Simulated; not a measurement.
# Deformation potentials of GeSb2Te4 (R3m) by GW

Wanted: gap changes of GeSb2Te4 (R3m) under several strains (per length; ions relaxed at each).

Main program and level: unnamed code; a semilocal functional, HSE06 and G0W0, plane waves, PAW.

## Step 1: The starting structure

Symmetry: R3m, No. 160, trigonal system. The conventional cell has a = 4.309 Å, b = 4.309 Å, c = 41.691 Å, α = 90.00°, β = 90.00°, γ = 120.00°. Ge has 6 Te at 2.86 to 3.32 Å nearest. Nearest to Sb lie 6 Te at 3.02 to 3.21 Å. Sb has 6 Te at 3.03 to 3.16 Å nearest. Te has 3 Ge at 2.86 Å nearest. Nearest to Te lie 3 Sb at 3.02 Å. Nearest to Te lie 6 Sb at 3.16 to 3.21 Å. Farther neighbours and most contacts between anions are not listed.

As a file:

```cif
data_structure
_symmetry_space_group_name_H-M 'P 1'
_symmetry_Int_Tables_number 1
_cell_length_a 14.1181
_cell_length_b 14.1181
_cell_length_c 14.1181
_cell_angle_alpha 17.558
_cell_angle_beta 17.558
_cell_angle_gamma 17.558
_cell_volume 223.51
loop_
_atom_site_label
_atom_site_type_symbol
_atom_site_fract_x
_atom_site_fract_y
_atom_site_fract_z
_atom_site_occupancy
Ge1 Ge 0.57046 0.57046 0.57046 1
Sb2 Sb 0.42653 0.42653 0.42653 1
Sb3 Sb 0.99799 0.99799 0.99799 1
Te4 Te 0.86977 0.86977 0.86977 1
Te5 Te 0.13417 0.13417 0.13417 1
Te6 Te 0.71137 0.71137 0.71137 1
Te7 Te 0.28972 0.28972 0.28972 1
```

The start is the Materials Project's (PBE, PBE+U or r2SCAN) relaxed structure. Spin-orbit coupling is left out unless a step names it.

## Step 2: Unstrained: relaxing the ions

Gaps follow bond lengths, so the structure is brought to rest first.

This step: DFT, PBE, plane waves, PAW; PAW set soft_1.

The input, input.yaml:

```yaml
crystal:
  lattice:
    - [2.1547300807, 1.2440339921, 13.8970814052]
    - [-2.1547300807, 1.2440339921, 13.8970814052]
    - [0.0, -2.4880679842, 13.8970814052]
  atoms:
    - { symbol: Ge, position: [0.570457, 0.570457, 0.570457] }
    - { symbol: Sb, position: [0.426528, 0.426528, 0.426528] }
    - { symbol: Sb, position: [0.997988, 0.997988, 0.997988] }
    - { symbol: Te, position: [0.86977, 0.86977, 0.86977] }
    - { symbol: Te, position: [0.134165, 0.134165, 0.134165] }
    - { symbol: Te, position: [0.71137, 0.71137, 0.71137] }
    - { symbol: Te, position: [0.289721, 0.289721, 0.289721] }
kpoints:
  mp_grid: { grid: [6, 6, 6] }
hamiltonian:
  xc: pbe
  pseudopotentials: { kind: paw, paw: { folder: soft_1 } }
scf:
  occupations: { method: fermi_dirac, width: 0.02 }
relax:
  f_tol: 0.01
output:
  write_density: true
  write_potential: true
  elf: true
  volumetric_format: npy
```

On the command line:

```bash
> dft run input.yaml --threads 2 --pin off --max-ram 92160MiB --backend cuda --events-out ev --progress --plain --runs-dir out --devices 1 --max-vram 13GiB
```

Numbers of over 12 decimals in the logs are rounded to 6 here.

Output:

```text
basis.fft_grid_basis auto: the FFT boxes are laid along the combinations [[1, -1, 0], [0, 1, 0], [0, -1, 1]] of the cell's own vectors, 4.309, 14.118 and 4.309 Å long. The dense box has 30×96×30 points. Along the cell's own vectors, as sized, it would have 96×96×96, 10.24 times as many. Of the 6 symmetry operations that the crystal satisfies within crystal.symmetry.tolerance (time reversal apart; of a slab, those tha [...]
GPUs: using 1 of 1 available (devices: 1).
Engine: dft, x86_64-unknown-linux-gnu
Pseudopotentials: kind: paw
Pseudopotential: Ge, paw, valence charge 14, recommended cutoff 420 eV (normal), soft_1/Ge.paw
Pseudopotential: Sb, paw, valence charge 15, recommended cutoff 420 eV (normal), soft_1/Sb.paw
Pseudopotential: Te, paw, valence charge 16, recommended cutoff 420 eV (normal), soft_1/Te.paw
Functional definition: PBE
  parameter kappa = 0.804
  parameter beta = 0.066725
  exchange = pbe_x(kappa = kappa, mu = beta*pi^2/3)
  correlation = pbe_c(beta = beta)
device memory: the entry about to start is reckoned to put 3.2 GiB on a device that reports 42.0 GiB free (of which the cap on the GPU budget leaves the run 13.0 GiB)
GPU FFT provider: cuFFT
GPU libraries: cuBLAS 13.8.2, cuFFT 12.4.0, cuSOLVER 12.3.4
Crystal: 7 atoms, lattice volume = 223.512 Å³
Basis set: ecut = 420 eV, 4337 PW (Γ), FFT grids on a1−a2, a2, −a2+a3, exchange–correlation on 60×192×60 points (8 copies of the dense FFT grid, shifted against one another)
Bands: 65, of which v1, the nominal top of the filled ones, is band 54 counted from 1 (53 counted from 0)
Symmetry: 6 space group operations
Space group: R3m (ITA 160), of the structure as read, at distance tolerance 6.1e-5 Å
k-points: 32 of 216 (time reversal used)
Non-local potential: Ge, projectors of the file, l = 0: 2, l = 1: 2, l = 2: 3, l = 3: 1
Non-local potential: Sb, projectors of the file, l = 0: 2, l = 1: 2, l = 2: 2, l = 3: 1
Non-local potential: Te, projectors of the file, l = 0: 2, l = 1: 2, l = 2: 2, l = 3: 1
PAW form: soft (Blöchl's): semilocal exchange-correlation on the pseudo side does not see the compensation charge
PAW one-centre angular grid: Ge, 590 points (default); XC on 64 Gauss nodes
PAW one-centre angular grid: Sb, 590 points (default); XC on 64 Gauss nodes
PAW one-centre angular grid: Te, 590 points (default); XC on 64 Gauss nodes
Initial density: superposition of atomic densities (chi_scale 0.1, normalization cell, long waves kept (reshape's long-wave potential 0.10 eV rms))
Initial wavefunctions: pseudopotential atomic-orbital guess
GPU buffer pool allocated for 86400 grid points (all kernels)
GPU transforms: local potential and band sums: pruned to the plane-wave sphere, on 30×96×30
Functional: x = pbe(κ = 0.804, μ = 0.219515), c = pbe(β = 0.066725)
[...]
relax step   2: F+E_penalty+E_count = -45185.11460631 eV  Δ(F+E_penalty+E_count) = -6.555e-4 eV  max|allowed force component| = 9.360e-2 eV/Å  Δτ_max = 0.0350 Å  (7 SCF iters, dr2 threshold 5.40e-7 eV, accepted)
[...]
relax step   4: F+E_penalty+E_count = -45185.11634418 eV  Δ(F+E_penalty+E_count) = -6.334e-5 eV  max|allowed force component| = 8.839e-3 eV/Å  Δτ_max = 0.0035 Å  (5 SCF iters, accepted)
device memory: the entry about to start is reckoned to put 3.7 GiB (of the 3.9 GiB reckoned in all, the device holds 0.2 GiB already) on a device that reports 39.9 GiB free (of which the cap on the GPU budget leaves the run 12.9 GiB)
NSCF: frozen V_eff on 32 k-points
[...]
SCF converged after 5 iterations
Free energy (F): -45185.116344 eV
Harris-Foulkes:  -45185.116344 eV  (|F-HF|=5.32e-8)
Internal energy: -45185.116341 eV  (E = F + TS)
E sigma→0 (E₀):  -45185.116343 eV
Entropy (-TS):   -0.000003 eV (-0.000 meV/atom)
Fermi energy:    8.989986 eV
--- Per-component energies (eV) ---
  E_band       = -1567.868961
  E_kinetic    = 1099.203339
  E_local      = -12164.597025  (includes V_loc(G=0)·N_el)
  E_nonlocal   = 1250.676009
  E_hartree    = 5732.452692
  E_xc         = -759.050364
  E_vxc        = -653.220305  (∫ρ·V_xc dr)
  E_paw        = -29771.372313  (= ΣΔE_a)
  E_vpaw       = -2564.841643  (= ΣTr[D̂ρ^β])
  E_aug_tail   = 0.000647  (compensation charges beyond the density's cutoff)
  E_ewald      = -10572.429325
  E_smearing   = -0.000003  (= −TS)
  E_closure    = 0.000000  (closes the sum)
  Σ components = -45185.116344   (vs F -45185.116344, Δ=0.00e0)
--- Forces (eV/Å), atoms counted from 1 ---
  atom   1  Ge     0.00000000     0.00000000     0.00883565
  atom   2  Sb     0.00000000     0.00000000     0.00017073
  atom   3  Sb    -0.00000000     0.00000000     0.00044923
  atom   4  Te     0.00000000    -0.00000000    -0.00094953
  atom   5  Te     0.00000000     0.00000000    -0.00025770
  atom   6  Te     0.00000000    -0.00000000    -0.00025198
  atom   7  Te     0.00000000    -0.00000000    -0.00801676
  max |Σ_I F_I| component: 2.04e-5 eV/Å
--- Band table (eV; the first three rows and the last of 32) ---
  k-point 0: bands = [... 50 lower, 7.5248, 7.5248, 7.8407, 8.7167, 9.2876, 9.3081, 9.3081, 10.1094, ... 7 higher]
  k-point 1: bands = [... 50 lower, 7.4230, 7.6630, 8.2432, 8.6342, 9.4782, 9.5475, 9.8412, 10.6009, ... 7 higher]
  k-point 2: bands = [... 50 lower, 6.7725, 7.3919, 7.5988, 7.9110, 9.7989, 9.9583, 10.5183, 10.7285, ... 7 higher]
  k-point 31: bands = [... 50 lower, 7.6216, 7.6216, 7.6473, 8.7716, 9.2023, 9.2023, 9.2510, 10.2423, ... 7 higher]
--- Relaxed structure (4 steps of the walk, 4 accepted, 0 SCFs on fresh bases) ---
  F+E_penalty+E_count = -45185.11634418 eV   max|allowed force component| = 8.839e-3 eV/Å
  atoms:
    - { symbol: Ge, position: [0.570658, 0.570658, 0.570658] }
    - { symbol: Sb, position: [0.426730, 0.426730, 0.426730] }
    - { symbol: Sb, position: [0.997463, 0.997463, 0.997463] }
    - { symbol: Te, position: [0.870399, 0.870399, 0.870399] }
    - { symbol: Te, position: [0.134247, 0.134247, 0.134247] }
    - { symbol: Te, position: [0.711264, 0.711264, 0.711264] }
    - { symbol: Te, position: [0.289239, 0.289239, 0.289239] }
```

It took 20 s on 1 × NVIDIA H100 80GB HBM3 (shared by 6 runs) with 2 threads of AMD EPYC 7R13 (Zen 3), shared host; peak memory 1.2 GiB; 29 s of CPU time.

Relaxation path:

```
step  energy less that of the first step (eV)  largest force component (eV/Å)
   1                                   0.0000                          0.0929
   2                                  -0.0007                          0.0936
   3                                  -0.0023                          0.0170
   4                                  -0.0024                          0.0088
```

Forces are held to the 6 operations that the run works with; a distortion that breaks them can't arise in this run.

The atoms that moved most (Å):

```
atom     dx     dy      dz  length
 Te4  0.000  0.000   0.026   0.026
 Sb3  0.000  0.000  -0.022   0.022
 Te7  0.000  0.000  -0.020   0.020
 Sb2  0.000  0.000   0.008   0.008
 Ge1  0.000  0.000   0.008   0.008
```

## Step 3: Unstrained: PBE

The input, input.yaml:

```yaml
crystal:
  lattice:
    - [2.1547300807, 1.2440339921, 13.8970814052]
    - [-2.1547300807, 1.2440339921, 13.8970814052]
    - [0.0, -2.4880679842, 13.8970814052]
  atoms:
    - { symbol: Ge, position: [0.5706578119, 0.5706578119, 0.5706578119] }
    - { symbol: Sb, position: [0.4267295245, 0.4267295245, 0.4267295245] }
    - { symbol: Sb, position: [0.9974625179, 0.9974625179, 0.9974625179] }
    - { symbol: Te, position: [0.8703990203, 0.8703990203, 0.8703990203] }
    - { symbol: Te, position: [0.134247346, 0.134247346, 0.134247346] }
    - { symbol: Te, position: [0.7112635211, 0.7112635211, 0.7112635211] }
    - { symbol: Te, position: [0.2892392584, 0.2892392584, 0.2892392584] }
kpoints:
  mp_grid: { grid: [6, 6, 6] }
  band_path:
    path:
      - [0.0, 0.0, 0.0]
      - [0.5, 0.5, 0.5]
      - [0.82799106, 0.17200894, 0.5]
      - [0.5, -0.17200894, 0.17200894]
      - [0.5, 0.0, 0.0]
      - [0.33600447, -0.33600447, 0.0]
      - [0.66399553, 0.0, 0.33600447]
      - [0.5, 0.0, 0.5]
      - [0.1, 0.0, 0.0]
      - [0.532799106, 0.467200894, 0.5]
      - [0.033600447, -0.033600447, 0.0]
    npoints: 1
hamiltonian:
  xc: pbe
  pseudopotentials: { kind: paw, paw: { folder: soft_1 } }
scf:
  occupations: { method: fermi_dirac, width: 0.02 }
  n_extra_bands: 6
output:
  eigenvalues: true
  forces: true
  stress: true
  write_density: true
  write_potential: true
  elf: true
  volumetric_format: npy
```

Output:

```text
[...]
GPUs: using 1 of 1 available (devices: 1).
[...]
GPU FFT provider: cuFFT
GPU libraries: cuBLAS 13.8.2, cuFFT 12.4.0, cuSOLVER 12.3.4
Crystal: 7 atoms, lattice volume = 223.512 Å³
Basis set: ecut = 420 eV, 4337 PW (Γ), FFT grids on a1−a2, a2, −a2+a3, exchange–correlation on 60×192×60 points (8 copies of the dense FFT grid, shifted against one another)
Bands: 60, of which v1, the nominal top of the filled ones, is band 54 counted from 1 (53 counted from 0)
Symmetry: 6 space group operations
[...]
k-points: 32 of 216 (time reversal used)
[...]
GPU buffer pool allocated for 86400 grid points (all kernels)
[...]
SCF iter   1: F=—  HF=-45185.303910 eV  |F-HF|=—  |Δ(HF+E_count)|=         —  Δρ=1.51e-2  dr2=1.86e0  ethr=3.10e-3  ⟨swp⟩=6.6  Hψ=7478  notcnv=0
[...]
SCF iter  10: F=-45185.116344 eV  HF=-45185.116344 eV  |F-HF|=4.49e-8  |Δ(HF+E_count)|=   2.41e-7  Δρ=3.15e-6  dr2=2.97e-8  ethr=9.26e-11  ⟨swp⟩=15.9  Hψ=18272  notcnv=0
SCF 1 converged in 10 iterations: F = -45185.116344 eV  dr2 = 2.97e-8
[...]
NSCF: frozen V_eff on 11 k-points
SCF converged after 10 iterations
Free energy (F): -45185.116344 eV
[...]
Internal energy: -45185.116341 eV  (E = F + TS)
E sigma→0 (E₀):  -45185.116343 eV
Entropy (-TS):   -0.000003 eV (-0.000 meV/atom)
Fermi energy:    8.989964 eV
[...]
--- Forces (eV/Å), atoms counted from 1 ---
  atom   1  Ge     0.00000000     0.00000000     0.00883046
  atom   2  Sb     0.00000000     0.00000000     0.00023828
  atom   3  Sb     0.00000000     0.00000000     0.00050354
  atom   4  Te     0.00000000    -0.00000000    -0.00088679
  atom   5  Te     0.00000000     0.00000000    -0.00032289
  atom   6  Te     0.00000000    -0.00000000    -0.00032366
  atom   7  Te     0.00000000    -0.00000000    -0.00803545
  max |Σ_I F_I| component: 3.49e-6 eV/Å
--- Stress (GPa, compression-positive) ---
        0.028554       0.000000      -0.000000
        0.000000       0.028554      -0.000000
       -0.000000      -0.000000       0.350173
  P = ⅓ Tr σ = 0.1358 GPa (1.358 kbar)
--- Band table (eV; the first three rows and the last of 32) ---
  k-point 0: bands = [... 50 lower, 7.5247, 7.5247, 7.8407, 8.7167, 9.2876, 9.3081, 9.3081, 10.1094, ... 2 higher]
  k-point 1: bands = [... 50 lower, 7.4230, 7.6630, 8.2432, 8.6342, 9.4782, 9.5475, 9.8411, 10.6009, ... 2 higher]
  k-point 2: bands = [... 50 lower, 6.7724, 7.3918, 7.5988, 7.9110, 9.7988, 9.9583, 10.5183, 10.7285, ... 2 higher]
  k-point 31: bands = [... 50 lower, 7.6216, 7.6216, 7.6473, 8.7715, 9.2023, 9.2023, 9.2510, 10.2423, ... 2 higher]
```

It took 17 s on 1 × NVIDIA H100 80GB HBM3 (shared by 6 runs) with 2 threads; peak memory 1.1 GiB; 23 s of CPU time.

Reading the cycles: dr2 is the Hartree energy of the density residual (eV), the measure of convergence; HF is the Harris–Foulkes estimate of the energy, which meets the free energy F at convergence.

This step gave:

- pressure: 0.1358 GPa
- gap: 0.2888 eV
- valence top at: k = (0.034, -0.034, 0.000)
- conduction bottom at: k = (0.533, 0.467, 0.500)
- least direct gap: 0.3137 eV

The gap is indirect, with the least direct gap 0.02 eV higher.

## Step 4: Unstrained: G0W0

Now the one-shot GW correction: screening in the RPA, then the self-energy of the levels asked for. This step takes PAW set soft_1 files.

This step: G0W0 on PBE, plane waves, PAW; PAW set soft_1.

input.yaml, the sections that differ from step 3:

```yaml
kpoints:
  mp_grid: { grid: [4, 4, 4] }
scf:
  occupations: { method: fixed }
gw:
  n_empty_bands: 840
  ecut_chi: 140
  qp_bands: [v2, c2]
  qp_kpoints: band_edges
  screening: { model: contour_deformation }
# crystal, hamiltonian: as in step 3
# output: removed
```

Output:

```text
GPUs: using 1 of 1 available (devices: 1).
[...]
GPU FFT provider: cuFFT
GPU libraries: cuBLAS 13.8.2, cuFFT 12.4.0, cuSOLVER 12.3.4
Crystal: 7 atoms, lattice volume = 223.512 Å³
Basis set: ecut = 420 eV, 4337 PW (Γ)
Bands: 65, of which v1, the nominal top of the filled ones, is band 54 counted from 1 (53 counted from 0)
Symmetry: 6 space group operations
[...]
k-points: 13 of 64 (time reversal used)
[...]
GPU buffer pool allocated for 884736 grid points (all kernels)
[...]
SCF iter   1: F=—  HF=-45185.356598 eV  |F-HF|=—  |Δ(HF+E_count)|=         —  Δρ=1.50e-2  dr2=1.88e0  ethr=3.10e-3  ⟨swp⟩=5.0  Hψ=2752  notcnv=0  defer=109
[...]
SCF iter  10: F=-45185.164090 eV  HF=-45185.164090 eV  |F-HF|=9.99e-8  |Δ(HF+E_count)|=   8.30e-7  Δρ=5.15e-6  dr2=6.94e-8  ethr=9.26e-11  ⟨swp⟩=14.5  Hψ=4154  notcnv=0
SCF 1 converged in 10 iterations: F = -45185.164090 eV  dr2 = 6.94e-8
[...]
G₀W₀ screening: q 1/13
[... further progress lines ...]
[...]
SCF converged after 10 iterations
Free energy (F): -45185.164090 eV
[...]
Internal energy: -45185.164090 eV  (E = F + TS)
E sigma→0 (E₀):  -45185.164090 eV
Fermi energy:    8.777030 eV
[...]
--- Band table (eV; the first three rows and the last of 13) ---
  k-point 0: bands = [... 50 lower, 7.5229, 7.5229, 7.8466, 8.7165, 9.2889, 9.3034, 9.3034, 10.1085, ... 7 higher]
  k-point 1: bands = [... 50 lower, 7.1402, 7.5287, 8.0060, 8.2451, 9.7361, 9.8028, 10.1647, 10.7064, ... 7 higher]
  k-point 2: bands = [... 50 lower, 7.0925, 7.2553, 7.4810, 7.7841, 9.5447, 9.7475, 10.0056, 10.6762, ... 7 higher]
  k-point 12: bands = [... 50 lower, 7.6224, 7.6224, 7.6499, 8.7770, 9.1979, 9.1979, 9.2469, 10.2419, ... 7 higher]
--- G₀W₀: contour deformation, 8 samples at zero and on the imaginary axis and 1 off it, 64 q-points, 840 empty bands' worth ---
  eigenvalues of the whole cell's RPA ε∞ on this k-mesh (on a slab, of 1 + 4πα/V) = 40.8197, 40.8197, 41.6280; static W/v taken at q = 0 is 0.027198
  bands read: the sum over 894 bands ends inside a degenerate multiplet in 1 slot, whose members it reads at an even weight; the widest, k=7: bands 894 to 895 (counted from 1) at 1/2 each
  gw.qp_kpoints: band_edges: 11 of 13 stored k-points solved, in 1 pass; an edge of the gap read off the rows below is read off those points alone
    valence top: of the k-points left out ik 4 came nearest to being solved in a further pass, in band 54 (counted from 1, as in the quasiparticle table): it holds the edge there only if its correction is more favourable than any solved in that band by at least 0.709 eV; those differ by 0.135 eV
    conduction bottom: of the k-points left out ik 4 came nearest to being solved in a further pass, in band 55 (counted from 1, as in the quasiparticle table): it holds the edge there only if its correction is more favourable than any solved in that band by at least 0.736 eV; those differ by 0.057 eV
    ik  band        ε_KS         Σx   Σc(E_QP)       V_xc       Z   E_QP_lin       E_QP  E_QP is
     0    53      7.8466   -14.2680     0.0058   -14.0161  0.7447     7.5989     7.6007  root
     0    54      8.7165   -13.0946    -0.6083   -13.4486  0.7414     8.4596     8.4623  root
     0    55      9.2889   -11.3140    -2.5510   -13.6604  0.7357     9.0852     9.0843  root
     0    56      9.3034   -10.1343    -3.0662   -13.0377  0.7335     9.1415     9.1406  root
     1    53      8.0060   -14.1774     0.3314   -13.5235  0.7267     7.6781     7.6835  root
     1    54      8.2451   -13.7406     0.2185   -13.2136  0.7230     7.9317     7.9367  root
     1    55      9.7361   -10.6873    -3.1472   -13.6819  0.7269     9.5840     9.5835  root
     1    56      9.8028   -10.4113    -3.2024   -13.4650  0.7284     9.6551     9.6542  root
[...]
12    53      7.6499   -14.6909     0.3835   -14.0226  0.7296     7.3606     7.3650  root
    12    54      8.7770   -12.6586    -0.8856   -13.3276  0.7450     8.5591     8.5604  root
    12    55      9.1979    -9.9809    -3.0164   -12.8350  0.7382     9.0365     9.0357  root
    12    56      9.1979    -9.9809    -3.0164   -12.8350  0.7382     9.0365     9.0357  root
```

The job ended after 4.5 min (1 × NVIDIA H100 80GB HBM3 (shared by 6 runs) with 2 threads; peak memory 3.7 GiB; 7.1 min of CPU time).

Numbers from this step:

- bands summed: 894
- RPA ε∞ on this mesh (eigenvalues): 40.82, 40.82, 41.63
- plane waves in the screening matrix: 801
- q-points in the mesh: 64
- G0W0 gap on the mesh: 0.4503 eV
- k of the valence top: -0.5, -0.5, -0.5
- k of the conduction bottom: 0, -0.5, -0.5
- starting gap on the mesh: 0.3862 eV
- Z at the valence top: 0.7450
- Z at the conduction bottom: 0.7536
- least direct G0W0 gap on the computed points: 0.4753 eV

The gap on the mesh goes from 0.39 eV to 0.45 eV, a correction of +0.06 eV. Between the two edge states, bare exchange in place of the xc potential would open the gap by 2.04 eV, and correlation takes back 1.98 eV. The start differs from the 0.29 eV found before because this mesh misses an edge.

[end of part 1 of 5]

[Paths, hosts, dates, memory and timing lines, banners, echoed tables and standing remarks are left out of the program output.]

[Logs are printed without paths, hosts, clocks, repeated set-up lines and the standing remarks that a program may print on its own settings, such as how far it seeks lower states.]

[Runs of the session that timed out or met a known fault of the program may be left out.]

[Cells called generated may have been cut or substituted from an entry of the Crystallography Open Database or the Materials Project.]

[Hosts, paths, dates, database ids (printed as entryN), source tags and the programs' standing remarks are cut or masked in the printed files.]
